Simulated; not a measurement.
# Angle-resolved view of monolayer YI3, part 2 of 3

Aim: the bands that angle-resolved photoemission would see on monolayer YI3, and the vacuum level.

DFT, PBEsol, plane-wave PAW, default files, scalar-relativistic (the session's first sound run).

So far, gap on the k-mesh (eV): step 3 (relaxing the atoms) 2.74.

## Step 4: Bands by layer

The main run: bands along the zone's path, the projected DOS and the planar potential.

input.yaml reads:

```yaml
crystal:
  lattice:
    - [7.2980272675, 0.0, 0.0]
    - [-3.6490136338, 6.3202770112, 0.0]
    - [0.0, 0.0, 18.4889088]
  atoms:
    - { symbol: I, position: [0.9977763013, 0.3311323642, 0.5943913196] }
    - { symbol: I, position: [0.3333560629, 0.0022236987, 0.5943913196] }
    - { symbol: I, position: [0.6688676358, 0.6666439371, 0.5943913196] }
    - { symbol: "Y", position: [0.6666666667, 0.3333333333, 0.5000344773] }
    - { symbol: "Y", position: [0.0, 0.0, 0.4999655227] }
    - { symbol: I, position: [0.6688903654, 0.0022009692, 0.4056086804] }
    - { symbol: I, position: [0.3333106038, 0.3311096346, 0.4056086804] }
    - { symbol: I, position: [0.9977990308, 0.6666893962, 0.4056086804] }
kpoints:
  mp_grid: { grid: [3, 3, 1] }
scf:
  occupations: { method: fermi_dirac, width: 0.02 }
  n_extra_bands: 18
hamiltonian:
  xc: pbesol
  pseudopotentials: { kind: paw }
output:
  forces: true
  write_potential: true
  volumetric_format: []
  dos:
    projected: true
    de: 0.05
    e_range: [-30, 12]
    method: { smearing: { sigma: 0.12, scheme: gaussian } }
  eigenstates:
    kpoints:
      - [0.33333333, 0.33333333, 0.0]
      - [0.31666667, 0.31666667, 0.0]
      - [0.3, 0.3, 0.0]
      - [0.28333333, 0.28333333, 0.0]
      - [0.26666667, 0.26666667, 0.0]
      - [0.25, 0.25, 0.0]
      # [... 40 more points ...]
      - [0.36666667, 0.26666667, 0.0]
      - [0.35, 0.3, 0.0]
    e_range: [-8.0, 6.0]
    unfold:
      supercell_matrix: [[1, 0, 0], [0, 1, 0], [0, 0, 1]]
      layers:
        axis: 3
        edges: [0.189263, 0.429197, 0.467548, 0.532452, 0.570802, 0.810736]
```

On the command line:

```console
> dft run input.yaml --threads 4 --pin off --max-ram 14336MiB --backend cpu --events-out ev --progress --plain --runs-dir out
```

Numbers of over 12 decimals in the logs are rounded to 6 here.

The program printed:

```text
[...]
Crystal: 8 atoms, lattice volume = 852.811 Å³
Basis set: ecut = 420 eV, 16681 PW (Γ), exchange–correlation on 100×100×250 points (8 copies of the dense FFT grid, shifted against one another)
Bands: 80, of which v1, the nominal top of the filled ones, is band 62 counted from 1 (61 counted from 0)
Symmetry: 6 space group operations
[...]
k-points: 3 of 9
[...]
SCF iter   1: F=—  HF=-52195.054743 eV  |F-HF|=—  |Δ(HF+E_count)|=         —  Δρ=1.12e-3  dr2=1.22e-2  ethr=1.77e-3  ⟨swp⟩=7.7  Hψ=1051  notcnv=0  defer=16
[...]
SCF iter   8: F=-52195.056135 eV  HF=-52195.056135 eV  |F-HF|=1.27e-9  |Δ(HF+E_count)|=   8.84e-8  Δρ=6.15e-7  dr2=5.91e-9  ethr=8.06e-11  ⟨swp⟩=23.0  Hψ=2113  notcnv=0
SCF 1 converged in 8 iterations: F = -52195.056135 eV  dr2 = 5.91e-9
[...]
NSCF: frozen V_eff on 48 k-points
SCF converged after 8 iterations
Free energy (F): -52195.056135 eV
[...]
Internal energy: -52195.056135 eV  (E = F + TS)
E sigma→0 (E₀):  -52195.056135 eV
Fermi energy:    -0.715164 eV
[...]
--- Forces (eV/Å), atoms counted from 1 ---
  atom   1  I     -0.00752260    -0.01674628     0.05220074
  atom   2  I     -0.01074141     0.01488790     0.05220074
  atom   3  I      0.01826401     0.00185838     0.05220074
  atom   4  Y     -0.00000000     0.00000000    -0.00366999
  atom   5  Y      0.00000000    -0.00000000     0.00366999
  atom   6  I      0.00752260     0.01674628    -0.05220074
  atom   7  I      0.01074141    -0.01488790    -0.05220074
  atom   8  I     -0.01826401    -0.00185838    -0.05220074
  max |Σ_I F_I| component: 4.12e-18 eV/Å
--- Band table (eV) ---
  k-point 0: bands = [... 58 lower, -2.4136, -2.4136, -2.0774, -2.0774, 1.1652, 1.1868, 1.1868, 1.4848, ... 14 higher]
  k-point 1: bands = [... 58 lower, -2.7849, -2.5104, -2.5085, -2.2801, 0.7345, 0.9628, 1.1034, 1.7063, ... 14 higher]
  k-point 2: bands = [... 58 lower, -2.6376, -2.6376, -2.4200, -2.4200, 0.6618, 0.6618, 0.7437, 1.9223, ... 14 higher]
```

Elapsed: 46 s, on 4 threads of Arm Neoverse V2, shared host; peak memory 2.7 GiB; 3 min of CPU time.

Numbers from this step:

| Property | Result |
| --- | --- |
| free energy | -52195.0561 eV |
| zero of energy | valence-band maximum |
| share of occupied states in no projected shell | 0.0045 of the occupied states in the window |
| upper vacuum level less the lowest empty level (Kohn–Sham affinity) | 3.714 eV |
| gap on the path | 2.617 eV |

A(k,E), total over k along the path and E. Zero: valence-band maximum.

Ten even steps from '0' (0.0 eV⁻¹) to '9' (8.6 eV⁻¹), each cell a mean:
```
344669997654445677654555667443
776654223444444442355543344677
443334555445653345544334444444
333334344455555533333444444333
554433211000000011122233333345
111123345555555543333222222111
344454555555555555444433333333
211100000000000000000111122112
000000000000000000000000000000
000000000000000000000000000000
000000000000000000000000000000
111111223444444432222211111111
998887766444444467777888888999
555788886766766767777788765555
999766788888888887777777778889
665555555567776655666555555566
111122222222122222212222211111
000000000000000000000000000000
000000000000000000000000000000
000000000000000000000000000000
000000000000000000000000000000
000000000000000000000000000000
```
Columns: k along the path (Å⁻¹) from 0 to 1.36; rows upwards: E (eV) from -6.34 to 6.94.

A(k,E), top over k along the path and E. Zero: valence-band maximum.

Values in eV⁻¹, 12 rows by 16 columns, each cell a mean:
```
1.58 1.59 1.70 1.57 1.33 1.14 0.98 1.02 1.34 1.26 1.23 1.37 1.11 1.31 1.53 1.56
0.65 0.64 0.59 0.77 0.83 0.94 1.13 1.06 0.86 0.78 0.68 0.61 0.84 0.87 0.75 0.64
0.28 0.27 0.35 0.38 0.35 0.25 0.23 0.24 0.28 0.33 0.34 0.36 0.38 0.33 0.24 0.27
0.39 0.39 0.38 0.37 0.35 0.39 0.43 0.42 0.36 0.36 0.35 0.39 0.39 0.38 0.37 0.38
0.04 0.03 0.03 0.02 0.02 0.02 0.02 0.02 0.02 0.02 0.02 0.03 0.04 0.04 0.04 0.04
0.03 0.03 0.03 0.04 0.04 0.05 0.05 0.05 0.04 0.04 0.03 0.03 0.03 0.03 0.03 0.03
1.67 1.48 1.35 1.40 1.41 1.38 1.33 1.36 1.44 1.47 1.41 1.40 1.47 1.45 1.60 1.70
1.87 1.93 2.15 2.27 2.09 1.98 2.02 1.95 2.01 2.12 2.19 2.11 2.02 1.93 1.83 1.83
1.56 1.47 1.41 1.35 1.29 1.62 1.66 1.67 1.44 1.34 1.34 1.36 1.31 1.33 1.42 1.54
0.04 0.05 0.06 0.06 0.05 0.05 0.04 0.05 0.05 0.06 0.09 0.12 0.14 0.11 0.06 0.04
0.01 0.01 0.01 0.01 0.01 0.01 0.01 0.01 0.01 0.01 0.01 0.01 0.01 0.01 0.01 0.01
0.01 0.01 0.01 0.01 0.01 0.01 0.01 0.01 0.01 0.01 0.01 0.01 0.01 0.01 0.01 0.01
```
Columns: k along the path (Å⁻¹) from 0 to 1.36; rows upwards: E (eV) from -6.34 to 6.94.

A(k,E), middle over k along the path and E. Zero: valence-band maximum.

Ten even steps from '_' (0.00 eV⁻¹) to '@' (2.66 eV⁻¹), each cell a mean:
```
::::::----==++++====----::::--======--::..::::::::::--::::::
====------::............__............------::::::::::--====
++++==========++++++==++****====++========================++
----============++++++++**++++++======--========++========--
@@@@%%##++++==::..................::--======++++********%%@@
::::::--==++++##%%@@@@@@%%@@@@@@%%******++++++++======::::::
==++++++##**####**##################******++++++++==++======
::::::..________________________________....::::::::::::::::
____________________________________________________________
____________________________________________________________
____________________________________________________________
____________________________________________________________
::::::::............................::::::::::::::::::::::::
....::::::::::--::--------------::::::::::::::::::::::......
======----------------------------------------------========
::::::::::::::::::::::::::::::::::::::----::::::::::::::::::
________............................________________________
____________________________________________________________
____________________________________________________________
____________________________________________________________
____________________________________________________________
____________________________________________________________
```
Columns: k along the path (Å⁻¹) from 0 to 1.36; rows upwards: E (eV) from -6.34 to 6.94.

Peaks of A(k,E) at the labelled points: for each region the eleven nearest the zero at most, each over 6 % of that point's highest, and the highest may be left out; weight and spread sum the levels within three half widths or 0.3 eV, so near peaks share levels. Peaks of the spectral function, the first 40 of 99 rows:

```
point  weight on  E (eV)  A (1/eV)  weight near the peak  rms spread of levels (eV)
    K      total   -2.72     13.08                     2                          0
    K      total   -2.36     7.709                     3                      0.087
    K      total   -2.16     13.71                     4                      0.126
    K      total      -2     8.664                     5                      0.159
    K      total   -1.82      13.9                     5                      0.174
    K      total   -1.56      11.6                     4                      0.132
    K      total   -1.02     13.49                     3                      0.095
    K      total   -0.82     8.216                     6                      0.199
    K      total   -0.56     15.62                     6                      0.167
    K      total   -0.34     13.61                     5                      0.122
    K      total    2.74     14.58                     3                      0.039
    K        top   -2.72     3.907                 0.597                          0
    K        top   -2.36     2.225                 0.926                      0.085
    K        top   -2.16     4.379                 1.247                      0.123
    K        top      -2     2.738                 1.533                      0.158
    K        top   -1.82     3.988                 1.462                      0.177
    K        top   -1.56     3.319                 1.142                      0.133
    K        top   -1.02      4.41                 1.002                      0.096
    K        top   -0.82     2.833                 2.033                      0.198
    K        top   -0.56      5.39                  2.05                      0.167
    K        top   -0.34     4.566                 1.701                      0.122
    K        top    2.74     2.198                 0.442                      0.038
    K     middle   -2.72      1.96                   0.3                          0
    K     middle   -2.36     1.329                 0.412                      0.092
    K     middle   -2.18     1.617                 0.514                       0.13
    K     middle      -2     0.979                 0.683                      0.161
    K     middle   -1.82      2.38                 0.753                      0.159
    K     middle   -1.56     1.785                 0.651                      0.129
    K     middle   -1.02     1.303                 0.261                      0.088
    K     middle   -0.82     0.596                 0.482                      0.203
    K     middle   -0.56     1.121                 0.436                      0.166
    K     middle   -0.34     1.015                 0.369                      0.124
    K     middle    2.74     5.545                 1.187                       0.04
    Γ      total   -2.74     11.72                     2                      0.016
    Γ      total   -2.26     15.21                     4                      0.057
    Γ      total   -2.14     14.94                     4                      0.057
    Γ      total    -1.8     8.565                     4                      0.103
    Γ      total   -1.68     9.852                     6                      0.143
    Γ      total   -1.56     15.45                     6                      0.143
    Γ      total    -1.4      14.9                     6                       0.14
```

The DOS has structure finer than the step of the table below, so its rows give means over 2 eV, whole bins alone (the curve runs from -23.8 to 6.69 eV). Peaks (eV: height): total -21.9: 51.0, -11.2: 36.4, -2.2: 23.7, -1.6: 22.2; I 5p -2.2: 20.2, -1.6: 17.9, -1.0: 19.8, -0.4: 16.7; I 5s -11.2: 34.0; Y 4d 2.8: 8.78, 3.2: 7.54, 3.9: 9.77, 4.8: 7.08; Y 5s -11.6: 0.901, -2.7: 1.54, 5.9: 1.80, 6.4: 1.76.

* holds the states left over by the projection beside any projected weight of its own. DOS against E, zero at the valence-band maximum; means over each step; values in states/eV/cell:

| E (eV) | total | I 5p | I 5s | Y 4d | Y 5s | Y 5p* | Y 4p |
| --- | --- | --- | --- | --- | --- | --- | --- |
| -22 | 6.00 | 0.0592 | 0.0230 | 0.00329 | 0.00266 | 0 | 5.91 |
| -20 | 0 | 0 | 0 | 0 | 0 | 0 | 0 |
| -18 | 0 | 0 | 0 | 0 | 0 | 0 | 0 |
| -16 | 0 | 0 | 0 | 0 | 0 | 0 | 0 |
| -14 | 0 | 0 | 0 | 0 | 0 | 0 | 0 |
| -12 | 5.79 | 0.0189 | 5.33 | 0.220 | 0.190 | 0.0318 | 0 |
| -10 | 0.208 | 5.5e-4 | 0.199 | 0.00603 | 3.6e-4 | 0.00164 | 0 |
| -8 | 0 | 0 | 0 | 0 | 0 | 0 | 0 |
| -6 | 0 | 0 | 0 | 0 | 0 | 0 | 0 |
| -4 | 0.256 | 0.191 | 0.00328 | 0.0231 | 0.0367 | 0.00163 | 0 |
| -2 | 11.7 | 9.77 | 0.112 | 1.43 | 0.282 | 0.137 | 0 |
| 0 | 6.01 | 5.70 | 0.0141 | 0.234 | 0.0125 | 0.0503 | 0 |
| 2 | 1.56 | 0.229 | 0.00233 | 1.25 | 0.00557 | 0.0770 | 0 |
| 4 | 5.90 | 0.842 | 0.0495 | 4.51 | 0.110 | 0.389 | 0 |

This run's widths, added to any smearing of the DOS itself: Gaussian 0.6 eV, Lorentzian 0.05 eV plus 0.05 an eV of depth. Table of intensity by binding energy, zero at the valence-band maximum; values in % of the maximum within 13 eV:

```csv
binding energy (eV),21.2 eV,40.8 eV,150 eV,1486.7 eV,5950 eV
0,30.9,30.8,29.5,36.7,31.6
2,90.6,90.7,90.0,91.8,75.2
4,1.45,1.67,1.88,1.93,1.68
6,0.285,0.585,0.960,0.895,0.876
8,0.126,0.634,1.69,1.44,1.61
10,0.0709,2.18,10.4,8.34,10.3
12,-,5.93,32.2,25.7,32.3
14,-,1.21,2.61,2.31,2.40
16,-,1.66,1.80,1.85,1.41
18,-,3.54,2.93,3.27,2.05
20,-,14.3,10.8,12.5,7.24
22,-,136,102,118,67.4
```

Maxima picked by a test of local sharpness, so broad peaks and shoulders can be missing; peaks within 0.45 eV of a curve's cut are left out. Valence peaks, by row:

```
photon energy (eV)  binding energy (eV)  height (% of the maximum within 13 eV)  main shell  its share (%)
              21.2                1.688                                     100        I 5p          73.18
              21.2               0.9378                                   87.67        I 5p          88.16
              40.8                21.89                                   138.7        Y 4p          99.66
              40.8                11.24                                   17.73        I 5s          71.33
              40.8                1.688                                     100        I 5p          72.52
              40.8               0.9378                                   87.39        I 5p          87.64
               150                21.89                                   103.8        Y 4p          99.23
               150                11.24                                     100        I 5s          94.22
               150                1.688                                   99.49        I 5p           68.7
              1487                21.89                                   119.9        Y 4p          99.34
              1487                11.24                                   79.18        I 5s          96.92
              1487                1.638                                     100        I 5p          90.16
              1487               0.8878                                   99.59        I 5p          95.87
              5950                21.89                                   68.71        Y 4p          98.82
              5950                11.24                                     100        I 5s          98.84
              5950                1.638                                    81.5        I 5p          96.42
              5950               0.8378                                   84.83        I 5p          98.23
```

From the valence-band maximum. Planar mean, electrostatic potential against z:

| z (Å) | planar mean, electrostatic potential (eV) |
| --- | --- |
| 0 | 6.33 |
| 1 | 6.33 |
| 2 | 6.33 |
| 3 | 6.33 |
| 4 | 6.33 |
| 5 | 6.30 |
| 6 | 5.73 |
| 7 | 0.197 |
| 8 | -1.26 |
| 9 | -2.96 |
| 10 | -0.980 |
| 11 | 0.134 |
| 12 | 3.69 |
| 13 | 6.21 |
| 14 | 6.33 |
| 15 | 6.33 |
| 16 | 6.33 |
| 17 | 6.33 |
| 18 | 6.33 |

Shapes are the site's partial DOS without matrix elements, which overweights lines from ligand s bands. Intensity, Y L-beta2 against emission energy less the core level's binding energy, zero at the valence-band maximum; read off at these points:

```csv
emission energy less the core level's binding energy (eV),"intensity, Y L-beta2 (% of the unpolarised maximum)"
-23.50,0.347
-23.00,0.395
-22.50,0.451
-22.00,0.496
-21.50,0.508
-21.00,0.499
-20.50,0.494
-20.00,0.504
-19.50,0.527
-19.00,0.562
-18.50,0.607
-18.00,0.663
-17.50,0.733
-17.00,0.819
-16.50,0.927
-16.00,1.06
-15.50,1.24
-15.00,1.49
-14.50,1.82
-14.00,2.32
-13.50,3.08
-13.00,4.34
-12.50,6.48
-12.00,9.92
-11.50,13.6
-11.21,14.4
-11.00,14.0
-10.50,10.7
-10.00,7.32
-9.50,5.28
-9.00,4.21
-8.50,3.71
-8.00,3.56
-7.50,3.65
-7.00,3.97
-6.50,4.53
-6.00,5.41
-5.50,6.75
-5.00,8.85
-4.50,12.3
-4.00,18.4
-3.50,29.6
-3.00,48.7
-2.50,74.5
-2.00,96.3
-1.71,99.9
-1.50,96.5
-1.00,75.5
-0.50,51.6
0.00,32.3
0.50,19.7
1.00,12.8
```

Sums over each group's atoms; left-over states aren't shared out by site. Site centres, by row:

```
  group  element  shell  occupied states  centre of occupied part (eV)  centre up to the window's top (eV)
layer 1        I     5s            5.683                        -11.09                              -10.41
layer 1        I     5p            15.74                        -1.494                             -0.8452
layer 2        Y     5s            1.048                        -5.937                               1.232
layer 2        Y     4p            11.82                         -21.9                               -21.9
layer 2        Y     4d            3.833                        -2.875                               2.649
layer 3        I     5s            5.683                        -11.09                              -10.41
layer 3        I     5p            15.74                        -1.494                             -0.8452
```

Table of broadened DOS, unweighted empty DOS by E, zero at the valence-band maximum; read off at these points:

```csv
E (eV),"broadened DOS, unweighted empty DOS (states/eV/cell)"
-0.96,0
-0.66,0
-0.26,0
0.04,0
0.44,0
0.74,0
1.04,0
1.44,1.7e-5
1.74,0.00229
2.04,0.0891
2.44,1.91
2.74,5.55
3.04,7.08
3.14,6.69
3.44,5.00
3.74,6.62
3.94,7.73
4.14,6.60
4.44,4.01
4.74,5.53
5.14,8.12
5.24,8.29
5.44,7.68
5.84,7.18
6.14,9.62
```

Recipe: projected DOS times atomic cross section and asymmetry factor (unpolarised light, 60° from the beam), occupied states only, Fermi edge at 77 K, a Lorentzian width of 0.05 eV growing by 0.05 eV per eV of binding energy, and a resolution of 0.6 eV. Each atom is damped by exp[−depth/(λ cos θ)], θ = 45° from the normal, λ from the universal curve. Curves are cut 10 eV under the photon energy, above any shell that the free atom's threshold puts out of reach, or at the lower edge of the window: 10.1 eV at 21.2 eV, 23.8 eV at 40.8 eV, 23.8 eV at 150 eV, 23.8 eV at 1486.7 eV and 23.8 eV at 5950 eV. A star in tables and legends marks shells that hold the states left over by the projection (0.4 % of the filled ones), a stand-in for orbitals that the files don't project on. Matrix elements of the solid and inelastic losses aren't modelled, nor non-dipole terms, which matter above 3 keV.

How the area divides among the shells (%):

```csv
shell,21.2 eV,40.8 eV,150 eV,1486.7 eV,5950 eV
I 5s,0.0,3.4,23.6,18.4,29.1
I 5p,82.2,36.1,31.5,39.7,42.5
Y 4p,0.0,51.3,35.3,39.1,27.4
Y 4d,17.7,9.0,9.0,2.5,0.4
```

Cross sections used, in Mb an electron:

| shell | 21.2 eV | 40.8 eV | 150 eV | 1486.7 eV | 5950 eV |
| --- | --- | --- | --- | --- | --- |
| I 5s | - | 0.050 | 0.030 | 9.6e-4 | 7.1e-5 |
| I 5p | 1.9 | 0.19 | 0.016 | 7.5e-4 | 3.8e-5 |
| Y 4p | - | 0.84 | 0.051 | 0.0021 | 6.8e-5 |
| Y 4d | 4.2 | 0.46 | 0.040 | 4.0e-4 | 3.3e-6 |

Regions along c: top from 10.6 to 15.0 Å, middle from 8.6 to 9.8 Å.

States with weight above 0.08 nearest the zero at K of the zone, within the window kept, -3.0 to 7.0 eV (levels that the program groups as degenerate share a row):

| E (eV) | weight, total | weight, top | weight, middle |
| --- | --- | --- | --- |
| -2.17 | 2.00 | 0.64 | 0.23 |
| -2.00 | 1.00 | 0.32 | 0.10 |
| -1.81 | 2.00 | 0.57 | 0.35 |
| -1.57 | 1.00 | 0.28 | 0.19 |
| -1.53 | 1.00 | 0.30 | 0.11 |
| -1.02 | 2.00 | 0.65 | 0.19 |
| -0.82 | 1.00 | 0.35 | 0.07 |
| -0.64 | 1.00 | 0.34 | 0.08 |
| -0.56 | 2.00 | 0.69 | 0.14 |
| -0.34 | 2.00 | 0.67 | 0.15 |

States with weight above 0.08 nearest the zero at Γ of the zone, within the window kept, -3.0 to 7.0 eV (levels that the program groups as degenerate share a row):

```csv
E (eV),"weight, total","weight, top","weight, middle"
-2.26,2.00,0.64,0.18
-2.14,2.00,0.63,0.24
-1.80,1.00,0.33,0.09
-1.68,1.00,0.39,0.04
-1.55,2.00,0.53,0.39
-1.40,2.00,0.52,0.43
-1.25,1.00,0.38,0.03
-0.73,1.00,0.30,0.10
-0.34,2.00,0.64,0.20
0.00,2.00,0.75,0.06
```

States with weight above 0.08 nearest the zero at M of the zone, within the window kept, -3.0 to 7.0 eV (levels that the program groups as degenerate share a row):

```
E (eV)  weight, total  weight, top  weight, middle
 -1.47           1.00         0.34            0.08
 -1.34           1.00         0.33            0.07
 -1.33           1.00         0.32            0.11
 -1.17           1.00         0.30            0.13
 -0.91           1.00         0.32            0.10
 -0.72           1.00         0.33            0.09
 -0.70           1.00         0.35            0.07
 -0.47           1.00         0.35            0.07
 -0.44           1.00         0.34            0.07
 -0.22           1.00         0.37            0.04
```

The largest force component on a free atom is 0.052 eV/Å, a little over the usual target of 0.03 eV/Å.

(Continued in part 3 of 3.)

[Logs are printed without paths, hosts, clocks, repeated set-up lines and the standing remarks that a program may print on its own settings, such as how far it seeks lower states.]

[Hosts, paths, dates, database ids (printed as entryN), source tags and the programs' standing remarks are cut or masked in the printed files.]

[Maps of the electrostatic potential energy from the program leave out the sawtooth potential of an applied field or a dipole correction, so their vacuum need not be flat; work functions include it.]
